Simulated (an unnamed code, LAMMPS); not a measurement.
## Li+ PF6- in ethyl methyl carbonate at 330 K (188 atoms): a reference run and its variants

Density of this cell: 1.07 g/cm³. The cell holds 188 atoms: 48 C, 36 O, 96 H, 1 P, 6 F and 1 Li. Its edges and angles: a = 12.947 Å, b = 12.947 Å, c = 12.947 Å, α = 90.0°, β = 90.0°, γ = 90.0°. 12 ethyl methyl carbonate, 1 Li+, 1 PF6- placed at random, at 1.07 g/cm³; overlaps pushed apart, then 10 ps at 550 K with stiff harmonic cages for PF6 and BF4 with UFF radii; Joung-Cheatham ions (J. Phys. Chem. B 112, 9020 (2008)); MMFF94 bonds, angles, torsions, charges and radii (Halgren, J. Comput. Chem. 17, 490 (1996)) in harmonic and 12-6 forms; charges of ions scaled by 0.8. Snapshot after 30 ps at 330 K and fixed volume.

Geometry: as built.

Reference run: Kohn-Sham DFT, PBE+D3(BJ), PAW (set soft_2), plane waves (unnamed code), cutoff 420 eV, Γ point, fixed occupations.

| Item | Value |
| --- | --- |
| r.m.s. force component | 1.026 eV/Å |
| pressure | 0.4876 GPa |
| gap (highest filled to lowest empty level) | 4.988 eV |
| SCF cycles | 10 |
| time | 12 s on 8 threads of Intel Xeon 6975P-C (Granite Rapids), shared host |

Variants, in no order:
A. own harder PAW set (1050 eV)
B. functional LDA (no dispersion)
C. support functions medium
D. functional RPBE+D3(BJ)
E. functional r2SCAN+D3(BJ) (500 eV)

**Question.** Rank the variants by how far their forces lie from the reference's, least first.

C, A, D, E, B.

| variant | Δ force, r.m.s. (meV/Å) | share of r.m.s. force (%) |
| --- | --- | --- |
| C. support functions medium | 5.65 | 0.550 |
| A. own harder PAW set (1050 eV) | 9.54 | 0.929 |
| D. functional RPBE+D3(BJ) | 90.3 | 8.79 |
| E. functional r2SCAN+D3(BJ) (500 eV) | 197 | 19.2 |
| B. functional LDA (no dispersion) | 298 | 29.0 |

[Hosts, paths, dates, database ids (printed as entryN), source tags and the programs' standing remarks are cut or masked in the printed files.]

[The MMFF94 radii named for the starting cell were scaled by 0.96; in molecules described by MMFF94, hydrogen bound to N, O or S took a small fixed 12-6 site in their place.]
